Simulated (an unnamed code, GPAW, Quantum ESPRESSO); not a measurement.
# The (010) face of SrPb (16-atom slab): surface electronic structure

Wanted: the bands by layer, the work function or ionisation potential, and valence spectra of the (010) face of SrPb (16-atom slab).

What experiments report for this system:
- Band energy, surface Dirac point on Gamma-bar to X-bar line, energy below the Fermi level (binding energy): 20 meV (ARPES; flux-grown single crystal, cleaved in situ; 200 K; Surface-state crossing, not bulk; measured at 200 K to see bands above the Fermi level; depends on real cleavage surface, differs from ideal tight-binding surface calculation.). “Discovery of \^C2 rotation anomaly in topological crystalline insulator SrPb”, 2021, arxiv:2104.04717.

Calculated with the unnamed code, Quantum ESPRESSO 7.5 and GPAW 26.7.0; DFT, LDA, plane-wave PAW, default files, scalar-relativistic, in the first sound run; inputs show where later runs differ.

### Step 1. The structure

Symmetry: Cmcm, No. 63, orthorhombic system. The conventional cell has a = 5.018 Å, b = 12.230 Å, c = 4.648 Å, α = 90.00°, β = 90.00°, γ = 90.00°. Nearest to Pb lie 2 Pb at 3.01 Å and 7 Sr at 3.48 to 3.59 Å. Sr has 7 Pb at 3.48 to 3.59 Å nearest. Farther neighbours are not listed.

### Step 2. The crystal that the slab is cut from

The crystal itself, as given and without relaxation, is the reference for what the surface changes.

input.yaml

```yaml
crystal:
  lattice:
    - [2.509, -6.115, 0.0]
    - [2.509, 6.115, 0.0]
    - [0.0, 0.0, 4.648]
  atoms:
    - { symbol: Pb, position: [0.422, 0.578, 0.25] }
    - { symbol: Pb, position: [0.578, 0.422, 0.75] }
    - { symbol: Sr, position: [0.132, 0.868, 0.25] }
    - { symbol: Sr, position: [0.868, 0.132, 0.75] }
kpoints:
  mp_grid: { grid: [8, 8, 8] }
scf:
  occupations: { method: fermi_dirac, width: 0.05 }
  n_extra_bands: 12
hamiltonian:
  xc: lda
  pseudopotentials: { kind: paw }
output:
  forces: true
  stress: true
  dos:
    projected: true
    de: 0.05
    e_range: [-30, 12]
    nscf_kmesh: { grid: [12, 12, 12] }
```

Started as:

```
> dft run input.yaml --threads 4 --pin off --max-ram 14336MiB --backend cpu --events-out ev --progress --plain --runs-dir out
```

Numbers of over 12 decimals in the logs are rounded to 6 here.

What it wrote:

```text
scf.n_extra_bands = 12 over 24 filled bands (N_el = 48.0): the run solves 36 bands
Engine: dft, aarch64-unknown-linux-gnu
Pseudopotentials: kind: paw
Pseudopotential: Pb, paw, valence charge 14, recommended cutoff 420 eV (normal), Pb.paw
Pseudopotential: Sr, paw, valence charge 10, recommended cutoff 420 eV (normal), Sr.paw
Functional definition: SPW92
  exchange = slater_x
  correlation = pw_c
Crystal: 4 atoms, lattice volume = 142.624 Å³
Basis set: ecut = 420 eV, 2787 PW (Γ)
Bands: 36, of which v1, the nominal top of the filled ones, is band 24 counted from 1 (23 counted from 0)
Symmetry: 8 space group operations
Space group: Cmcm (ITA 63), of the structure as read, at distance tolerance 5.2e-5 Å
k-points: 105 of 512
Non-local potential: Pb, projectors of the file, l = 0: 2, l = 1: 2, l = 2: 2, l = 3: 2
Non-local potential: Sr, projectors of the file, l = 0: 3, l = 1: 2, l = 2: 2
PAW form: soft (Blöchl's): semilocal exchange-correlation on the pseudo side does not see the compensation charge
PAW frozen core: Pb, regenerated for the run's functional, and the local potential with it (the file was generated under x = pbe(κ = 0.804, μ = 0.219515), c = pbe(β = 0.066725))
PAW frozen core: Sr, regenerated for the run's functional, and the local potential with it (the file was generated under x = pbe(κ = 0.804, μ = 0.219515), c = pbe(β = 0.066725))
PAW one-centre angular grid: Pb, 590 points (default); XC on 64 Gauss nodes
PAW one-centre angular grid: Sr, 110 points (default); XC on 64 Gauss nodes
Initial density: superposition of atomic densities (neutral atoms: chi_scale 0, normalization atom), corrected by the library's trained network
Initial wavefunctions: pseudopotential atomic-orbital guess
Functional: x = slater, c = lda
SCF iter   1: F=—  HF=-30095.825201 eV  |F-HF|=—  |Δ(HF+E_count)|=         —  Δρ=4.57e-3  dr2=1.81e-2  ethr=1.77e-3  ⟨swp⟩=8.7  Hψ=23183  notcnv=0  defer=94
preconditioner: auto → Kerker (q_TF=auto, 2.275 Å⁻¹)  [metal: Δε(μ)=0.026 eV  Ē_g=16.778 eV  σ=0.050 eV  W_gap=0.13  n_scr=26 (ndim 8)  ℏωp=20.6 eV  f_vac=0.000  D(μ)=1.81/eV (n_scr^D=8)]
SCF iter   2: F=—  HF=-30095.821861 eV  |F-HF|=—  |Δ(HF+E_count)|=   3.34e-3  Δρ=2.27e-3  dr2=5.87e-3  ethr=3.76e-5  ⟨swp⟩=2.3  Hψ=6873  notcnv=0  defer=305
SCF iter   3: F=—  HF=-30095.820600 eV  |F-HF|=—  |Δ(HF+E_count)|=   1.26e-3  Δρ=3.95e-4  dr2=3.86e-4  ethr=1.22e-5  ⟨swp⟩=2.0  Hψ=5003  notcnv=0  defer=305
SCF iter   4: F=—  HF=-30095.820582 eV  |F-HF|=—  |Δ(HF+E_count)|=   1.75e-5  Δρ=1.03e-4  dr2=4.18e-5  ethr=8.04e-7  ⟨swp⟩=2.0  Hψ=3989  notcnv=0  defer=305
SCF iter   5: F=—  HF=-30095.820575 eV  |F-HF|=—  |Δ(HF+E_count)|=   7.32e-6  Δρ=3.68e-5  dr2=4.66e-6  ethr=8.71e-8  ⟨swp⟩=2.0  Hψ=3935  notcnv=0  defer=305
SCF iter   6: F=—  HF=-30095.820574 eV  |F-HF|=—  |Δ(HF+E_count)|=   9.47e-7  Δρ=1.17e-5  dr2=4.94e-7  ethr=9.71e-9  ⟨swp⟩=2.2  Hψ=4106  notcnv=0  defer=305
SCF iter   7: F=-30095.820574 eV  HF=-30095.820574 eV  |F-HF|=5.36e-8  |Δ(HF+E_count)|=   9.72e-8  Δρ=5.09e-6  dr2=7.05e-8  ethr=2.08e-10  ⟨swp⟩=12.0  Hψ=23064  notcnv=0
SCF 1 converged in 7 iterations: F = -30095.820574 eV  dr2 = 7.05e-8
  greatest PAW one-centre occupation: 0.987 electrons in one spin orbital (limit 2), on the Sr atom at site 3 (counted from 0), in its partial waves of l = 0
NSCF: frozen V_eff on 301 k-points
SCF converged after 7 iterations
Free energy (F): -30095.820574 eV
Harris-Foulkes:  -30095.820574 eV  (|F-HF|=5.36e-8)
Internal energy: -30095.805623 eV  (E = F + TS)
E sigma→0 (E₀):  -30095.813099 eV
Entropy (-TS):   -0.014951 eV (-3.738 meV/atom)
Fermi energy:    8.473902 eV
--- Per-component energies (eV) ---
  E_band       = -334.434987
  E_kinetic    = 1075.398989
  E_local      = -3958.888843  (includes V_loc(G=0)·N_el)
  E_nonlocal   = 1118.730364
  E_hartree    = 1395.524651
  E_xc         = -780.272831
  E_vxc        = -589.598436  (∫ρ·V_xc dr)
  E_paw        = -25405.646720  (= ΣΔE_a)
  E_vpaw       = -771.113376  (= ΣTr[D̂ρ^β])
  E_aug_tail   = 0.000094  (compensation charges beyond the density's cutoff)
  E_ewald      = -3541.084172
  E_core_change = 0.432844  (= ΣΔE_core)
  E_smearing   = -0.014951  (= −TS)
  E_closure    = -0.000000  (closes the sum)
  Σ components = -30095.820574   (vs F -30095.820574, Δ=0.00e0)
--- Forces (eV/Å), atoms counted from 1 ---
  atom   1  Pb     0.00000000     0.56658787     0.00000000
  atom   2  Pb     0.00000000    -0.56658787     0.00000000
  atom   3  Sr     0.00000000    -0.11647239     0.00000000
  atom   4  Sr     0.00000000     0.11647239     0.00000000
  max |Σ_I F_I| component: 0.00e0 eV/Å
--- Stress (GPa, compression-positive) ---
       -1.450165       0.000000       0.000000
        0.000000      -0.988394       0.000000
        0.000000       0.000000      -0.985950
  P = ⅓ Tr σ = -1.1415 GPa (-11.415 kbar)
--- Band table (eV; the first three rows and the last of 105) ---
  k-point 0: bands = [... 20 lower, 6.3715, 7.1223, 7.3403, 8.4414, 9.2793, 9.3813, 10.3040, 10.5199, ... 8 higher]
  k-point 1: bands = [... 20 lower, 6.4755, 6.5453, 7.1230, 8.9897, 9.2796, 9.4508, 9.9233, 10.1968, ... 8 higher]
  k-point 2: bands = [... 20 lower, 5.8259, 6.7317, 7.1489, 8.4216, 8.5664, 9.4727, 9.7247, 10.4115, ... 8 higher]
  k-point 104: bands = [... 20 lower, 5.2319, 5.2319, 7.7435, 7.7435, 9.4958, 9.4958, 11.1653, 11.1653, ... 8 higher]
```

Run time: 19 s. Hardware: 4 threads of Arm Neoverse V2, shared host; peak memory 0.91 GiB.

Numbers from this step:

* free energy: -30095.8206 eV
* energy at zero smearing: -30095.8131 eV
* smearing term TS: 0.01495 eV
* Fermi energy: 8.474 eV
* symmetry operations: 8
* pressure: -1.142 GPa
* zero of energy: Fermi level
* share of occupied states in no projected shell: 0.0138 of the occupied states in the window
* DOS at the Fermi level: 1.632 states/eV/cell

The DOS has structure finer than the step of the table below, so its rows give means over 1 eV, whole bins alone (the curve runs from -19.6 to 3.98 eV). Peaks (eV: height): total -18.0: 53.2, -16.7: 41.7, -16.5: 51.6, 3.5: 6.75; Pb 6p -2.2: 2.48, -1.3: 4.24, 0.5: 1.57, 2.5: 0.939; Pb 6s -9.9: 2.09, -7.1: 1.73; Sr 4d* 1.1: 1.55, 1.9: 2.72, 2.5: 4.11, 3.5: 5.58; Sr 5s 2.1: 0.616, 2.5: 0.576, 3.3: 0.561, 3.5: 0.588.

* holds the states left over by the projection beside any projected weight of its own. Table of DOS by E, zero at the Fermi level; means over each step; 7 of 8 lines; values in states/eV/cell:

```tsv
E (eV)	total	Pb 6p	Pb 6s	Sr 4d*	Sr 5s	Sr 5p	Pb 5d
-19	0	0	0	0	0	0	0
-18	12.0	0.125	0.0183	0	0.0197	0	0.156
-17	14.6	0.0167	0.0143	0	0.00824	4.7e-4	14.4
-16	5.43	0.00632	0.00393	0	9.9e-4	0.00328	5.40
-15	0	0	0	0	0	0	0
-14	0	0	0	0	0	0	0
-13	0	0	0	0	0	0	0
-12	0	0	0	0	0	0	0
-11	0	0	0	0	0	0	0
-10	1.19	0.0899	0.917	0.00346	0.152	0.0174	0.00652
-9	0.884	0.105	0.710	0.00504	0.0476	0.0105	0.00536
-8	0.855	0.106	0.713	0.00670	0.0178	0.00640	0.00439
-7	1.08	0.142	0.861	0.00816	0.0548	0.00715	0.00203
-6	0	0	0	0	0	0	0
-5	0	0	0	0	0	0	0
-4	0.0288	0.0199	2.8e-4	6.1e-4	0.00783	1.2e-4	0
-3	1.77	1.29	0.0493	0.0465	0.360	0.0194	0.00328
-2	2.75	2.22	0.0980	0.126	0.268	0.0367	0.00594
-1	2.82	2.38	0.0490	0.271	0.0910	0.0320	0.00426
0	2.01	1.05	0.0979	0.696	0.157	0.00861	0.00416
1	2.67	0.992	0.131	1.29	0.245	0.00732	0.00435
2	3.39	0.628	0.125	2.17	0.457	0.00512	0.00328
3	4.63	0.495	0.0824	3.63	0.415	0.00413	0.00298
```

The spectra weight each projected shell by its atomic cross section (Dirac–Hartree–Slater) and angular factor, for unpolarised light with the analyser at 60° from the beam. Broadening, on top of any smearing of the DOS itself: a Gaussian of 0.15 eV and a Lorentzian of 0.1 eV plus 0.03 times the binding energy (full widths), Fermi edge at 300 K. Curves are cut 10 eV under the photon energy, above any shell that the free atom's threshold puts out of reach, or at the lower edge of the window: 11.2 eV at 21.2 eV, 19.6 eV at 60 eV, 19.6 eV at 100 eV, 19.6 eV at 1486.7 eV and 19.6 eV at 8047.8 eV. Dipole terms alone, which is rough above 3 keV; no background, satellites or final-state effects.

Share of each shell in the spectrum's area (%), by photon energy:

```tsv
shell	21.2 eV	60 eV	100 eV	1486.7 eV	8047.8 eV
Pb 6s	11.0	0.1	0.6	1.8	5.4
Pb 6p	73.0	0.7	1.2	2.0	5.2
Pb 5d	0.0	96.3	90.0	74.4	73.6
Sr 4p	0.0	2.9	7.9	21.5	15.5
Sr 4d*	15.6	0.0	0.2	0.1	0.0
```

At the Fermi level the DOS is 1.63 states/eV a cell.

### Step 3. Relaxation

System of this step: SrPb. The cell holds 16 atoms: 8 Sr and 8 Pb. Cell: a = 5.018 Å, b = 4.648 Å, c = 35.574 Å, α = 90.0°, β = 90.0°, γ = 90.0°. It derives from SrPb. How the cell was made: stoichiometric; both faces alike. Regions: L1, 1 atom (1 Sr); L2, 1 atom (1 Pb); L3, 1 atom (1 Pb); mid, 2 atoms (2 Sr); rest, 11 atoms (5 Sr and 6 Pb). Vacuum lies along c.

Levels and vacuum steps follow bond lengths, so the atoms are relaxed first. 6 atoms are held to stand for the bulk.

input.yaml

```yaml
crystal:
  lattice:
    - [5.018, 0.0, 0.0]
    - [0.0, 4.648, 0.0]
    - [0.0, 0.0, 35.57372]
  atoms:
    - { symbol: Sr, position: [1.0, 0.75, 0.803225527] }
    - { symbol: Pb, position: [0.5, 0.25, 0.784660699] }
    - { symbol: Pb, position: [0.5, 0.75, 0.731028973] }
    - { symbol: Sr, position: [1.0, 0.25, 0.712464145] }
    - { symbol: Sr, position: [0.5, 0.75, 0.63132897] }
    - { symbol: Pb, position: [1.0, 0.25, 0.612764142] }
    - { symbol: Pb, position: [1.0, 0.75, 0.559132416] }
    - { symbol: Sr, position: [0.5, 0.25, 0.540567588] }
    - { symbol: Sr, position: [1.0, 0.75, 0.459432412] }
    - { symbol: Pb, position: [0.5, 0.25, 0.440867584] }
    - { symbol: Pb, position: [0.5, 0.75, 0.387235858] }
    - { symbol: Sr, position: [1.0, 0.25, 0.36867103] }
    - { symbol: Sr, position: [0.5, 0.75, 0.287535855] }
    - { symbol: Pb, position: [1.0, 0.25, 0.268971027] }
    - { symbol: Pb, position: [1.0, 0.75, 0.215339301] }
    - { symbol: Sr, position: [0.5, 0.25, 0.196774473] }
kpoints:
  mp_grid: { grid: [6, 8, 1] }
scf:
  occupations: { method: fermi_dirac, width: 0.05 }
  n_extra_bands: 13
hamiltonian:
  xc: lda
  pseudopotentials: { kind: paw }
output:
  forces: true
  write_potential: true
  volumetric_format: []
relax:
  f_tol: 0.03
  max_steps: 45
  constraints: [{ sites: [5, 6, 7, 8, 9, 10] }]
```

What it wrote:

```text
[...]
Crystal: 16 atoms, lattice volume = 829.709 Å³
Basis set: ecut = 420 eV, 16285 PW (Γ)
Bands: 109, of which v1, the nominal top of the filled ones, is band 96 counted from 1 (95 counted from 0)
Symmetry: 8 space group operations
[...]
k-points: 20 of 48
[...]
SCF iter   1: F=—  HF=-120382.076229 eV  |F-HF|=—  |Δ(HF+E_count)|=         —  Δρ=3.86e-3  dr2=3.72e-1  ethr=1.77e-3  ⟨swp⟩=12.6  Hψ=12674  notcnv=0  defer=1
[...]
SCF iter   6: F=-120382.053491 eV  HF=-120382.053491 eV  |F-HF|=3.34e-8  |Δ(HF+E_count)|=   1.42e-6  Δρ=8.08e-6  dr2=8.99e-7  ethr=9.70e-9  ⟨swp⟩=11.2  Hψ=21858  notcnv=0
SCF 1 converged in 6 iterations: F = -120382.053491 eV  dr2 = 8.99e-7
[...]
relax step   1: F+E_penalty+E_count = -120382.05349113 eV  Δ(F+E_penalty+E_count) = +0.000e0 eV  max|allowed force component| = 5.974e-1 eV/Å  Δτ_max = 0.0000 Å  (6 SCF iters, dr2 threshold 2.25e-5 eV, accepted)
[...]
iter 1 solved again at ethr=1.48e-4 eV; its pass at ethr=3.10e-3 eV (dr2=2.84e-1 eV) is discarded
[...]
SCF iter   6: F=-120382.218806 eV  HF=-120382.218807 eV  |F-HF|=1.04e-6  |Δ(HF+E_count)|=   3.38e-6  Δρ=1.06e-5  dr2=2.11e-6  ethr=1.16e-8  ⟨swp⟩=13.1  Hψ=24394  notcnv=0
SCF 2 converged in 6 iterations: F = -120382.218806 eV  dr2 = 2.11e-6
relax step   2: F+E_penalty+E_count = -120382.21880551 eV  Δ(F+E_penalty+E_count) = -1.653e-1 eV  max|allowed force component| = 1.999e-1 eV/Å  Δτ_max = 0.1913 Å  (6 SCF iters, dr2 threshold 2.23e-5 eV, accepted)
SCF iter   1: F=—  HF=-120382.271928 eV  |F-HF|=—  |Δ(HF+E_count)|=         —  Δρ=2.45e-3  dr2=4.56e-1  ethr=8.87e-4  ⟨swp⟩=7.0  Hψ=5766  notcnv=0  defer=4
[...]
SCF iter   6: F=-120382.254528 eV  HF=-120382.254529 eV  |F-HF|=6.44e-7  |Δ(HF+E_count)|=   2.82e-6  Δρ=8.06e-6  dr2=1.63e-6  ethr=1.30e-9  ⟨swp⟩=11.1  Hψ=22377  notcnv=0
SCF 3 converged in 6 iterations: F = -120382.254528 eV  dr2 = 1.63e-6
[...]
relax step   3: F+E_penalty+E_count = -120382.25452835 eV  Δ(F+E_penalty+E_count) = -3.572e-2 eV  max|allowed force component| = 5.784e-2 eV/Å  Δτ_max = 0.1370 Å  (6 SCF iters, dr2 threshold 2.50e-6 eV, accepted)
SCF iter   1: F=—  HF=-120382.256340 eV  |F-HF|=—  |Δ(HF+E_count)|=         —  Δρ=4.19e-4  dr2=8.23e-3  ethr=7.77e-5  ⟨swp⟩=4.2  Hψ=3939  notcnv=0  defer=13
[...]
SCF iter   6: F=-120382.256353 eV  HF=-120382.256353 eV  |F-HF|=1.63e-8  |Δ(HF+E_count)|=   3.44e-7  Δρ=1.18e-6  dr2=3.52e-8  ethr=5.21e-11  ⟨swp⟩=9.7  Hψ=20200  notcnv=0
SCF 4 converged in 6 iterations: F = -120382.256353 eV  dr2 = 3.52e-8
relax step   4: F+E_penalty+E_count = -120382.25635291 eV  Δ(F+E_penalty+E_count) = -1.825e-3 eV  max|allowed force component| = 1.326e-2 eV/Å  Δτ_max = 0.0249 Å  (6 SCF iters, accepted)
NSCF: frozen V_eff on 20 k-points
the band table was solved once a step of the walk had ended and its energy, with any forces and stress, was formed, with the checks that follow a solve (10282 applications of the Hamiltonian). They found nothing against the state; the energy, forces and stress were not computed again (output.eigenvalues in the input reference)
WARN: The output density's exchange-correlation potential varies sharply where the density is thin. Do not read a vacuum level from v_tot or v_xc, or from such a field of the output density. On a cell that repeats whose density bears no net charge and no dipole along the vacuum's axis use v_es (v_loc + v_h of the components); under efield.dipole_correction with no amplitude use v_es + v_field, which holds any externa [...]
SCF converged after 6 iterations
Free energy (F): -120382.256353 eV
[...]
Internal energy: -120382.203743 eV  (E = F + TS)
E sigma→0 (E₀):  -120382.230048 eV
Entropy (-TS):   -0.052610 eV (-3.288 meV/atom)
Fermi energy:    5.051099 eV
[...]
--- Forces (eV/Å), atoms counted from 1 ---
  atom   1  Sr     0.00000000     0.00000000    -0.00122094
  atom   2  Pb     0.00000000     0.00000000    -0.00059487
  atom   3  Pb     0.00000000     0.00000000    -0.00357866
  atom   4  Sr     0.00000000     0.00000000    -0.00583187
  atom   5  Sr     0.00000000     0.00000000     0.01326190
  atom   6  Pb     0.00000000     0.00000000     0.38039400
  atom   7  Pb     0.00000000     0.00000000    -0.61127487
  atom   8  Sr     0.00000000     0.00000000    -0.15602604
  atom   9  Sr     0.00000000     0.00000000     0.15602604
  atom  10  Pb     0.00000000     0.00000000     0.61127487
  atom  11  Pb     0.00000000     0.00000000    -0.38039400
  atom  12  Sr     0.00000000     0.00000000    -0.01326190
  atom  13  Sr     0.00000000     0.00000000     0.00583187
  atom  14  Pb     0.00000000     0.00000000     0.00357866
  atom  15  Pb     0.00000000     0.00000000     0.00059487
  atom  16  Sr     0.00000000     0.00000000     0.00122094
  max |Σ_I F_I| component: 3.17e-17 eV/Å
--- Band table (eV; the first three rows and the last of 20) ---
  k-point 0: bands = [... 92 lower, 4.2985, 4.5657, 4.7813, 4.9742, 5.3430, 5.4623, 5.5537, 5.8104, ... 9 higher]
  k-point 1: bands = [... 92 lower, 5.2155, 5.2199, 5.4757, 5.4938, 5.5147, 5.5394, 5.6195, 5.6488, ... 9 higher]
  k-point 2: bands = [... 92 lower, 4.9403, 5.0089, 5.0271, 5.0700, 5.1739, 5.1866, 5.3338, 5.3631, ... 9 higher]
  k-point 19: bands = [... 92 lower, 3.4824, 3.4824, 3.6091, 3.6091, 5.3862, 5.3862, 5.4537, 5.4537, ... 9 higher]
--- Relaxed structure (4 steps of the walk, 4 accepted, 0 SCFs on fresh bases) ---
  F+E_penalty+E_count = -120382.25635291 eV   max|allowed force component| = 1.326e-2 eV/Å
  atoms:
    - { symbol: Sr, position: [1.0, 0.75, 0.793300] }
    - { symbol: Pb, position: [0.5, 0.25, 0.781724] }
    - { symbol: Pb, position: [0.5, 0.75, 0.724199] }
    - { symbol: Sr, position: [1.0, 0.25, 0.707628] }
    - { symbol: Sr, position: [0.5, 0.75, 0.629774] }
    - { symbol: Pb, position: [1.0, 0.25, 0.612764142] }
    - { symbol: Pb, position: [1.0, 0.75, 0.559132416] }
    - { symbol: Sr, position: [0.5, 0.25, 0.540567588] }
    - { symbol: Sr, position: [1.0, 0.75, 0.459432] }
    - { symbol: Pb, position: [0.5, 0.25, 0.440867584] }
    - { symbol: Pb, position: [0.5, 0.75, 0.387235858] }
    - { symbol: Sr, position: [1.0, 0.25, 0.370226] }
    - { symbol: Sr, position: [0.5, 0.75, 0.292372] }
    - { symbol: Pb, position: [1.0, 0.25, 0.275801] }
    - { symbol: Pb, position: [1.0, 0.75, 0.218276] }
    - { symbol: Sr, position: [0.5, 0.25, 0.206700] }
```

It took 1.8 min on 4 threads; peak memory 2.7 GiB.

Step by step:

```tsv
step	energy less that of the first step (eV)	largest force component (eV/Å)
1	0.0000	0.5974
2	-0.1653	0.1999
3	-0.2010	0.0578
4	-0.2029	0.0133
```

Forces are held to the 8 operations that the run works with; a distortion that breaks them can't arise in this run.

The atoms that moved most (Å):

```tsv
atom	dx	dy	dz	length
Sr16	0.000	0.000	0.353	0.353
Sr1	0.000	0.000	-0.353	0.353
Pb3	0.000	0.000	-0.243	0.243
Pb14	0.000	0.000	0.243	0.243
Sr4	0.000	0.000	-0.172	0.172
Sr13	0.000	0.000	0.172	0.172
Pb15	0.000	0.000	0.104	0.104
Pb2	0.000	0.000	-0.104	0.104
```

This step gave:

```
free energy               : -120382.2564 eV
energy at zero smearing   : -120382.2300 eV
smearing term TS          : 0.05261 eV
Fermi energy              : 5.051 eV
work function, upper face : 2.579 eV
work function, lower face : 2.579 eV
```

The relaxation ends 13 meV an atom lower, with a largest force component of 0.013 eV/Å on the free atoms.

[end of part 1 of 7]

[Logs are printed without paths, hosts, clocks, repeated set-up lines and the standing remarks that a program may print on its own settings, such as how far it seeks lower states.]

[Hosts, paths, dates, database ids (printed as entryN), source tags and the programs' standing remarks are cut or masked in the printed files.]

[Maps of the electrostatic potential energy from the unnamed code leave out the sawtooth potential of an applied field or a dipole correction, so their vacuum need not be flat; work functions include it.]
